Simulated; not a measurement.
# Meshes and cutoff for the phonons of Li2O (Fm-3m), part 3 of 3

How do the frequencies of Li2O (Fm-3m) move with q mesh, k mesh and cutoff?

DFT PBE, scalar-relativistic, plane waves, PAW.

So far, highest frequency on the path or at a solved wavevector (cm⁻¹): step 3 (phonons on a q mesh) 714; step 4 (q mesh 2×2×2) 714; step 5 (k-mesh 9×9×9, q mesh 3×3×3) 711; step 8 (k-mesh 6×6×6, q mesh 2×2×2) 714; step 10 (k-mesh 12×12×12, q mesh 2×2×2) 714. The relaxed cell has a = 4.626 Å (conventional setting).

## Step 12: Another cutoff, cutoff 170 eV, q mesh 2×2×2

The cutoff is set to 170 eV on a small fixed q mesh.

Input file input.yaml:

```yaml
crystal:
  lattice:
    - [1.6354877186, 0.9442492746, 2.6711472054]
    - [-1.6354877186, 0.9442492746, 2.6711472054]
    - [0.0, -1.8884985492, 2.6711472055]
  atoms:
    - { symbol: Li, position: [0.250011705, 0.250011705, 0.250011705] }
    - { symbol: Li, position: [0.749988295, 0.749988295, 0.749988295] }
    - { symbol: O, position: [0.0, 0.0, 0.0] }
kpoints:
  mp_grid: { grid: [8, 8, 8] }
hamiltonian:
  xc: pbe
scf:
  occupations: { method: fixed }
output:
  eigenvalues: true
phonons:
  method: dfpt
  qmesh: [2, 2, 2]
  temperatures: { t_max: 1000, t_step: 50 }
  qpath:
    path:
      - [[0.0, 0.0, 0.0], [0.5, 0.50005078, 5.078e-05], [0.62501269, 0.62507617, 0.25006348]]
      - [[0.75003809, 0.37511427, 0.37507618], [0.0, 0.0, 0.0], [0.50002539, 0.50007618, 0.50005078], [0.75002539, 0.50010157, 0.25007618], [0.5, 0.50005078, 5.078e-05]]
    npoints: 10
basis:
  ecutwfc: 170
```

Started as:

```
$ dft run input.yaml --threads 4 --pin off --max-ram 7168MiB --backend cpu --events-out ev --progress --plain --runs-dir out
```

Numbers of over 12 decimals in the logs are rounded to 6 here.

Log:

```text
Warning: basis.ecutwfc = 170 eV is below the records' recommended 420 eV, and the density's cutoff is lower with it unless basis.ecutrho_ratio is high enough to keep the records' density cutoff: compare with a run at a higher cutoff
[...]
Crystal: 3 atoms, lattice volume = 24.750 Å³
Basis set: ecut = 170 eV, 137 PW (Γ), exchange–correlation on 30×30×30 points (8 copies of the dense FFT grid, shifted against one another)
Bands: 10, of which v1, the nominal top of the filled ones, is band 6 counted from 1 (5 counted from 0)
Symmetry: 12 space group operations
k-points: 65 of 512
[...]
SCF iter   1: F=—  HF=-968.266205 eV  |F-HF|=—  |Δ(HF+E_count)|=         —  Δρ=2.06e-1  dr2=5.55e0  ethr=1.77e-3  ⟨swp⟩=3.4  Hψ=3054  notcnv=0  defer=110
[...]
SCF iter   9: F=-966.351719 eV  HF=-966.351719 eV  |F-HF|=4.55e-13  |Δ(HF+E_count)|=  4.01e-11  Δρ=7.62e-8  dr2=7.95e-13  ethr=1.00e-12  ⟨swp⟩=4.3  Hψ=2162  notcnv=0
SCF 1 converged in 9 iterations: F = -966.351719 eV  dr2 = 7.95e-13
[...]
k-points: 150 of 512 (irreducible under 2 space group operations, time reversal used)
[...]
SCF iter   2: F=-966.351719 eV  HF=-966.351719 eV  |F-HF|=4.55e-13  |Δ(HF+E_count)|=  3.44e-10  Δρ=5.32e-8  dr2=7.21e-13  ethr=1.00e-12  ⟨swp⟩=4.2  Hψ=5156  notcnv=0
SCF 2 converged in 2 iterations: F = -966.351719 eV  dr2 = 7.21e-13
[...]
SCF converged after 9 iterations
Free energy (F): -966.351719 eV
[...]
Internal energy: -966.351719 eV  (E = F + TS)
E sigma→0 (E₀):  -966.351719 eV
Fermi energy:    2.946511 eV
[...]
--- Band table (eV; the first three rows and the last of 65) ---
[...]
ASR residual: 5.515e-2 → 0.000e0 eV/Å²; symmetrization residual: 2.681e-6 eV/Å²
  ASR residual per site (eV/Å²): 2.79e-2 2.79e-2 5.52e-2
  Γ frequencies (cm⁻¹): 0.00 0.00 0.00 643.20 644.83 644.83 666.16 668.08 668.08
  Unit cell's response to a homogeneous field, on a k mesh of 8×8×8: 2 representative field directions (Σ response iterations 14)
  ε∞ (high-frequency dielectric tensor):
        3.077864     0.000000     0.000000
        0.000000     3.077864    -0.000000
        0.000000    -0.000000     3.076881
  ε⁰ (static dielectric tensor): not given — the deck does not say what the cell's rigid motions are, and on a molecule in a box or a wire the rigid rotations would enter the sum over the modes at Γ. For a crystal or a slab, whose only rigid motions are the translations, set phonons.rigid_motions: translations.
  Born effective charges Z* (e; rows j = field, columns β = displacement):
    site 0:
         0.85512    0.00000   -0.00000
         0.00000    0.85512    0.00000
         0.00000    0.00000    0.85637
    site 1:
         0.85512   -0.00000    0.00000
         0.00000    0.85512    0.00000
         0.00000    0.00000    0.85637
    site 2:
        -1.71024    0.00000    0.00000
         0.00000   -1.71024   -0.00000
         0.00000   -0.00000   -1.71275
  Z* charge neutrality: 7.156e-4 e pre-enforcement
[...]
optical modes at Γ without the LO–TO term, one row a degenerate level:
      ω (cm⁻¹)  modes    IR ((D/Å)²/amu)
        643.20      1             0.0000
        644.83      2             0.0000
        666.16      1             9.1061
        668.08      2            18.1589
  optical modes at Γ + LO–TO along q̂ = [1.0000, 0.0000, 0.0000]:
      ω (cm⁻¹)  modes    IR ((D/Å)²/amu)
        643.20      1             0.0000
        644.83      2             0.0000
        666.16      1             9.1061
        668.08      1             9.0795
        836.98      1             9.0795
  optical modes at Γ + LO–TO along q̂ = [0.0000, 1.0000, 0.0000]:
      ω (cm⁻¹)  modes    IR ((D/Å)²/amu)
        643.20      1             0.0000
        644.83      2             0.0000
        666.16      1             9.1061
        668.08      1             9.0795
        836.98      1             9.0795
  optical modes at Γ + LO–TO along q̂ = [0.0000, 0.0000, 1.0000]:
      ω (cm⁻¹)  modes    IR ((D/Å)²/amu)
        643.20      1             0.0000
        644.83      2             0.0000
        668.08      2            18.1589
        835.95      1             9.1061
--- Phonons (arbitrary-q DFPT): 4 irreducible q on the 2×2×2 mesh ---
[...]
interpolated dispersion: 63 rows × 9 modes
[...]
```

The job ended after 7.7 s (4 threads of Arm Neoverse V1, shared host; peak memory 0.4 GiB).

The run finished; it serves as a test, and its numbers are not taken as the result.

## Step 13: Another cutoff, cutoff 230 eV, q mesh 2×2×2

The cutoff is set to 230 eV on a small fixed q mesh.

input.yaml: that of step 12 with these lines changed.

```diff
@@ -27,2 +27,2 @@
 basis:
-  ecutwfc: 170
+  ecutwfc: 230
```

Log:

```text
[...]
Crystal: 3 atoms, lattice volume = 24.750 Å³
Basis set: ecut = 230 eV, 181 PW (Γ), exchange–correlation on 36×36×36 points (8 copies of the dense FFT grid, shifted against one another)
Bands: 10, of which v1, the nominal top of the filled ones, is band 6 counted from 1 (5 counted from 0)
Symmetry: 12 space group operations
k-points: 65 of 512
[...]
SCF iter   1: F=—  HF=-976.750805 eV  |F-HF|=—  |Δ(HF+E_count)|=         —  Δρ=7.38e-2  dr2=5.28e-1  ethr=1.77e-3  ⟨swp⟩=3.8  Hψ=3119  notcnv=0  defer=105
[...]
SCF iter   8: F=-976.622948 eV  HF=-976.622948 eV  |F-HF|=4.55e-13  |Δ(HF+E_count)|=  1.72e-11  Δρ=5.78e-8  dr2=8.76e-13  ethr=1.00e-12  ⟨swp⟩=4.8  Hψ=2174  notcnv=0
SCF 1 converged in 8 iterations: F = -976.622948 eV  dr2 = 8.76e-13
[...]
k-points: 150 of 512 (irreducible under 2 space group operations, time reversal used)
[...]
SCF iter   2: F=-976.622948 eV  HF=-976.622948 eV  |F-HF|=2.50e-12  |Δ(HF+E_count)|=  2.24e-10  Δρ=1.19e-7  dr2=3.13e-12  ethr=1.00e-12  ⟨swp⟩=4.4  Hψ=5115  notcnv=0
SCF 2 converged in 2 iterations: F = -976.622948 eV  dr2 = 3.13e-12
[...]
SCF converged after 8 iterations
Free energy (F): -976.622948 eV
[...]
Internal energy: -976.622948 eV  (E = F + TS)
E sigma→0 (E₀):  -976.622948 eV
Fermi energy:    3.126405 eV
[...]
--- Band table (eV; the first three rows and the last of 65) ---
[...]
ASR residual: 1.336e-4 → 0.000e0 eV/Å²; symmetrization residual: 3.310e-6 eV/Å²
  ASR residual per site (eV/Å²): 1.34e-4 1.34e-4 1.96e-5
  Γ frequencies (cm⁻¹): 0.00 0.00 0.00 416.47 416.94 416.94 512.77 512.90 512.90
[...]
ε∞ (high-frequency dielectric tensor):
        2.954383     0.000000     0.000000
        0.000000     2.954383     0.000000
        0.000000     0.000000     2.954843
[...]
Born effective charges Z* (e; rows j = field, columns β = displacement):
    site 0:
         0.91709    0.00000    0.00000
         0.00000    0.91709    0.00000
         0.00000    0.00000    0.91712
    site 1:
         0.91709    0.00000    0.00000
         0.00000    0.91709    0.00000
         0.00000    0.00000    0.91712
    site 2:
        -1.83418   -0.00000    0.00000
         0.00000   -1.83418   -0.00000
         0.00000   -0.00000   -1.83425
  Z* charge neutrality: 1.510e-6 e pre-enforcement
[...]
optical modes at Γ without the LO–TO term, one row a degenerate level:
      ω (cm⁻¹)  modes    IR ((D/Å)²/amu)
        416.47      1            10.4439
        416.94      2            20.8863
        512.77      1             0.0000
        512.90      2             0.0000
  optical modes at Γ + LO–TO along q̂ = [1.0000, 0.0000, 0.0000]:
      ω (cm⁻¹)  modes    IR ((D/Å)²/amu)
        416.47      1            10.4439
        416.94      1            10.4431
        512.77      1             0.0000
        512.90      2             0.0000
        691.70      1            10.4431
  optical modes at Γ + LO–TO along q̂ = [0.0000, 1.0000, 0.0000]:
      ω (cm⁻¹)  modes    IR ((D/Å)²/amu)
        416.47      1            10.4439
        416.94      1            10.4431
        512.77      1             0.0000
        512.90      2             0.0000
        691.70      1            10.4431
  optical modes at Γ + LO–TO along q̂ = [0.0000, 0.0000, 1.0000]:
      ω (cm⁻¹)  modes    IR ((D/Å)²/amu)
        416.94      2            20.8863
        512.77      1             0.0000
        512.90      2             0.0000
        691.39      1            10.4439
--- Phonons (arbitrary-q DFPT): 4 irreducible q on the 2×2×2 mesh ---
[...]
interpolated dispersion: 63 rows × 9 modes
[...]
```

Run time: 11 s. Hardware: 4 threads; peak memory 0.38 GiB.

The run finished; it serves as a test, and its numbers are not taken as the result.

## Step 14: Another cutoff, cutoff 290 eV, q mesh 2×2×2

The cutoff is set to 290 eV on a small fixed q mesh.

input.yaml: that of step 13 with these lines changed.

```diff
@@ -27,2 +27,2 @@
 basis:
-  ecutwfc: 230
+  ecutwfc: 290
```

Log:

```text
[...]
Crystal: 3 atoms, lattice volume = 24.750 Å³
Basis set: ecut = 290 eV, 283 PW (Γ), exchange–correlation on 40×40×40 points (8 copies of the dense FFT grid, shifted against one another)
Bands: 10, of which v1, the nominal top of the filled ones, is band 6 counted from 1 (5 counted from 0)
Symmetry: 12 space group operations
k-points: 65 of 512
[...]
SCF iter   1: F=—  HF=-979.235366 eV  |F-HF|=—  |Δ(HF+E_count)|=         —  Δρ=2.12e-2  dr2=3.22e-2  ethr=1.77e-3  ⟨swp⟩=3.9  Hψ=3342  notcnv=0  defer=95
[...]
SCF iter   8: F=-979.236311 eV  HF=-979.236311 eV  |F-HF|=1.14e-13  |Δ(HF+E_count)|=  6.71e-12  Δρ=1.83e-8  dr2=8.14e-14  ethr=1.00e-12  ⟨swp⟩=5.1  Hψ=2826  notcnv=0
SCF 1 converged in 8 iterations: F = -979.236311 eV  dr2 = 8.14e-14
[...]
k-points: 150 of 512 (irreducible under 2 space group operations, time reversal used)
[...]
SCF iter   3: F=-979.236311 eV  HF=-979.236311 eV  |F-HF|=5.57e-12  |Δ(HF+E_count)|=  1.17e-11  Δρ=2.07e-7  dr2=7.40e-12  ethr=1.00e-12  ⟨swp⟩=1.0  Hψ=3600  notcnv=0
SCF 2 converged in 3 iterations: F = -979.236311 eV  dr2 = 7.40e-12
[...]
SCF converged after 8 iterations
Free energy (F): -979.236311 eV
[...]
Internal energy: -979.236311 eV  (E = F + TS)
E sigma→0 (E₀):  -979.236311 eV
Fermi energy:    2.893244 eV
[...]
--- Band table (eV; the first three rows and the last of 65) ---
[...]
ASR residual: 1.491e-4 → 0.000e0 eV/Å²; symmetrization residual: 2.402e-6 eV/Å²
  ASR residual per site (eV/Å²): 1.49e-4 1.49e-4 1.10e-4
  Γ frequencies (cm⁻¹): 0.00 0.00 0.00 394.93 395.37 395.37 508.28 508.39 508.39
[...]
ε∞ (high-frequency dielectric tensor):
        2.918724     0.000000     0.000000
        0.000000     2.918724     0.000000
        0.000000     0.000000     2.919084
[...]
Born effective charges Z* (e; rows j = field, columns β = displacement):
    site 0:
         0.90405   -0.00000    0.00000
         0.00000    0.90405    0.00000
         0.00000    0.00000    0.90408
    site 1:
         0.90405    0.00000    0.00000
         0.00000    0.90405    0.00000
         0.00000    0.00000    0.90408
    site 2:
        -1.80811   -0.00000    0.00000
         0.00000   -1.80811   -0.00000
         0.00000   -0.00000   -1.80816
  Z* charge neutrality: 5.153e-6 e pre-enforcement
[...]
optical modes at Γ without the LO–TO term, one row a degenerate level:
      ω (cm⁻¹)  modes    IR ((D/Å)²/amu)
        394.93      1            10.1489
        395.37      2            20.2967
        508.28      1             0.0000
        508.39      2             0.0000
  optical modes at Γ + LO–TO along q̂ = [1.0000, 0.0000, 0.0000]:
      ω (cm⁻¹)  modes    IR ((D/Å)²/amu)
        394.93      1            10.1489
        395.37      1            10.1483
        508.28      1             0.0000
        508.39      2             0.0000
        675.23      1            10.1483
  optical modes at Γ + LO–TO along q̂ = [0.0000, 1.0000, 0.0000]:
      ω (cm⁻¹)  modes    IR ((D/Å)²/amu)
        394.93      1            10.1489
        395.37      1            10.1483
        508.28      1             0.0000
        508.39      2             0.0000
        675.23      1            10.1483
  optical modes at Γ + LO–TO along q̂ = [0.0000, 0.0000, 1.0000]:
      ω (cm⁻¹)  modes    IR ((D/Å)²/amu)
        395.37      2            20.2967
        508.28      1             0.0000
        508.39      2             0.0000
        674.96      1            10.1489
--- Phonons (arbitrary-q DFPT): 4 irreducible q on the 2×2×2 mesh ---
[...]
interpolated dispersion: 63 rows × 9 modes
[...]
```

The job ended after 12 s (4 threads; peak memory 0.41 GiB).

The run finished; it serves as a test, and its numbers are not taken as the result.

## Step 15: Another cutoff, cutoff 360 eV, q mesh 2×2×2

The cutoff is set to 360 eV on a small fixed q mesh.

input.yaml: that of step 14 with these lines changed.

```diff
@@ -27,2 +27,2 @@
 basis:
-  ecutwfc: 290
+  ecutwfc: 360
```

Log:

```text
[...]
Crystal: 3 atoms, lattice volume = 24.750 Å³
Basis set: ecut = 360 eV, 387 PW (Γ), exchange–correlation on 48×48×48 points (8 copies of the dense FFT grid, shifted against one another)
Bands: 10, of which v1, the nominal top of the filled ones, is band 6 counted from 1 (5 counted from 0)
Symmetry: 12 space group operations
k-points: 65 of 512
[...]
ω (cm⁻¹)  modes    IR ((D/Å)²/amu)
[...]
optical modes at Γ + LO–TO along q̂ = [0.0000, 0.0000, 1.0000]:
      ω (cm⁻¹)  modes    IR ((D/Å)²/amu)
        422.47      2            20.3451
        519.51      1             0.0000
        519.62      2             0.0000
        691.96      1            10.1734
--- Phonons (arbitrary-q DFPT): 4 irreducible q on the 2×2×2 mesh ---
[...]
interpolated dispersion: 63 rows × 9 modes
[...]
[key lines of the parts left out:]
SCF converged after 9 iterations
Free energy (F): -979.801906 eV
Fermi energy:    2.901766 eV
```

It took 16 s on 4 threads; peak memory 0.43 GiB.

Frequencies (cm⁻¹) solved at each irreducible wavevector; negative means imaginary. Frequencies by wavevector, by row:

```tsv
q in reciprocal lattice units	star	mode 1	mode 2	mode 3	mode 4	mode 5	mode 6	mode 7	mode 8	mode 9
0 0 0	1	0	0	0	422.1	422.5	422.5	519.5	519.6	519.6
0 0 -0.5	3	273.8	273.9	392.5	440.2	440.3	452.8	453.1	553.4	557.5
0 -0.5 -0.5	3	215.1	260.4	260.7	354.7	354.9	457	573.6	573.7	714.6
-0.5 -0.5 -0.5	1	273.9	273.9	392.1	440.4	440.4	453.1	453.1	553.4	557.4
```

The highest optical mode at the zone centre (no LO-TO term) is 519.6 cm⁻¹, +0.2 cm⁻¹ against the base run.

## Step 16: Another cutoff, cutoff 550 eV, q mesh 2×2×2

The cutoff is set to 550 eV on a small fixed q mesh.

input.yaml: that of step 15 with these lines changed.

```diff
@@ -27,2 +27,2 @@
 basis:
-  ecutwfc: 360
+  ecutwfc: 550
```

Log:

```text
[...]
Crystal: 3 atoms, lattice volume = 24.750 Å³
Basis set: ecut = 550 eV, 725 PW (Γ), exchange–correlation on 54×54×54 points (8 copies of the dense FFT grid, shifted against one another)
Bands: 10, of which v1, the nominal top of the filled ones, is band 6 counted from 1 (5 counted from 0)
Symmetry: 12 space group operations
k-points: 65 of 512
[...]
ω (cm⁻¹)  modes    IR ((D/Å)²/amu)
[...]
optical modes at Γ + LO–TO along q̂ = [0.0000, 0.0000, 1.0000]:
      ω (cm⁻¹)  modes    IR ((D/Å)²/amu)
        422.48      2            20.3466
        519.38      1             0.0000
        519.48      2             0.0000
        691.94      1            10.1742
--- Phonons (arbitrary-q DFPT): 4 irreducible q on the 2×2×2 mesh ---
[...]
interpolated dispersion: 63 rows × 9 modes
[...]
[key lines of the parts left out:]
SCF converged after 10 iterations
Free energy (F): -979.868368 eV
Fermi energy:    2.902386 eV
```

It took 28 s on 4 threads; peak memory 0.57 GiB.

Frequencies (cm⁻¹) solved at each irreducible wavevector; negative means imaginary. Frequencies by wavevector, by row:

```tsv
q in reciprocal lattice units	star	mode 1	mode 2	mode 3	mode 4	mode 5	mode 6	mode 7	mode 8	mode 9
0 0 0	1	0	0	0	422.1	422.5	422.5	519.4	519.5	519.5
0 0 -0.5	3	274.9	275	394.3	440.1	440.2	452.8	453.1	554.6	557.4
0 -0.5 -0.5	3	215.4	260.5	260.8	356.4	356.5	460	573.5	573.5	714.4
-0.5 -0.5 -0.5	1	275	275	393.9	440.3	440.3	453.1	453.1	554.7	557.3
```

The highest optical mode at the zone centre (no LO-TO term) is 519.5 cm⁻¹, +0.0 cm⁻¹ against the base run.

## Step 17: Results

- mean frequency, q mesh 2×2×2: 419 cm⁻¹
- mean frequency, q mesh 3×3×3: 419 cm⁻¹
- highest optical mode at the zone centre (no LO-TO term), k-mesh 2×2×2: 523 cm⁻¹
- highest optical mode at the zone centre (no LO-TO term), k-mesh 4×4×4: 520 cm⁻¹
- highest optical mode at the zone centre (no LO-TO term), k-mesh 6×6×6: 519 cm⁻¹
- highest optical mode at the zone centre (no LO-TO term), k-mesh 8×8×8: 519 cm⁻¹
- highest optical mode at the zone centre (no LO-TO term), k-mesh 12×12×12: 519 cm⁻¹
- highest optical mode at the zone centre (no LO-TO term), cutoff 170 eV: 668 cm⁻¹
- highest optical mode at the zone centre (no LO-TO term), cutoff 230 eV: 513 cm⁻¹
- highest optical mode at the zone centre (no LO-TO term), cutoff 290 eV: 508 cm⁻¹
- highest optical mode at the zone centre (no LO-TO term), cutoff 360 eV: 520 cm⁻¹
- highest optical mode at the zone centre (no LO-TO term), cutoff 550 eV: 519 cm⁻¹

In words: Over the whole q mesh series, coarse runs included, the mean frequency runs from 419.0 to 419.4 cm⁻¹; from 2×2×2 on it stays within 0.4 cm⁻¹ of the finest run (4×4×4), against a tolerance of 4.2. The k mesh changes along this series too, so part of the change is its. Over the whole k mesh series, coarse runs included, the lowest mode on the q mesh (acoustic modes at Γ apart) runs from 140.0 to 215.1 cm⁻¹; from 4×4×4 on all solved modes stay within 0.9 cm⁻¹ of the finest run (12×12×12), against a tolerance of 7.1. Over the whole cutoff series, coarse runs included, the lowest mode on the q mesh (acoustic modes at Γ apart) runs from 185.3 to 304.3 cm⁻¹; from 360 eV on all solved modes stay within 3.0 cm⁻¹ of the finest run (550 eV), against a tolerance of 7.1. All runs share the cell relaxed at the base settings, which is not exactly at rest under another k mesh or cutoff. The relaxed cell left the space group of the starting entry, even within 0.1 Å, so it may not be the phase that the entry, or a measurement on it, describes. The program warns that the interpolation holds no quadrupole term, so branches close to Γ can be off in this crystal. These are harmonic frequencies at zero temperature: anharmonic shifts, linewidths and thermal expansion are left out.

[Logs are printed without paths, hosts, clocks, repeated set-up lines and the standing remarks that a program may print on its own settings, such as how far it seeks lower states.]

[Hosts, paths, dates, database ids (printed as entryN), source tags and the programs' standing remarks are cut or masked in the printed files.]
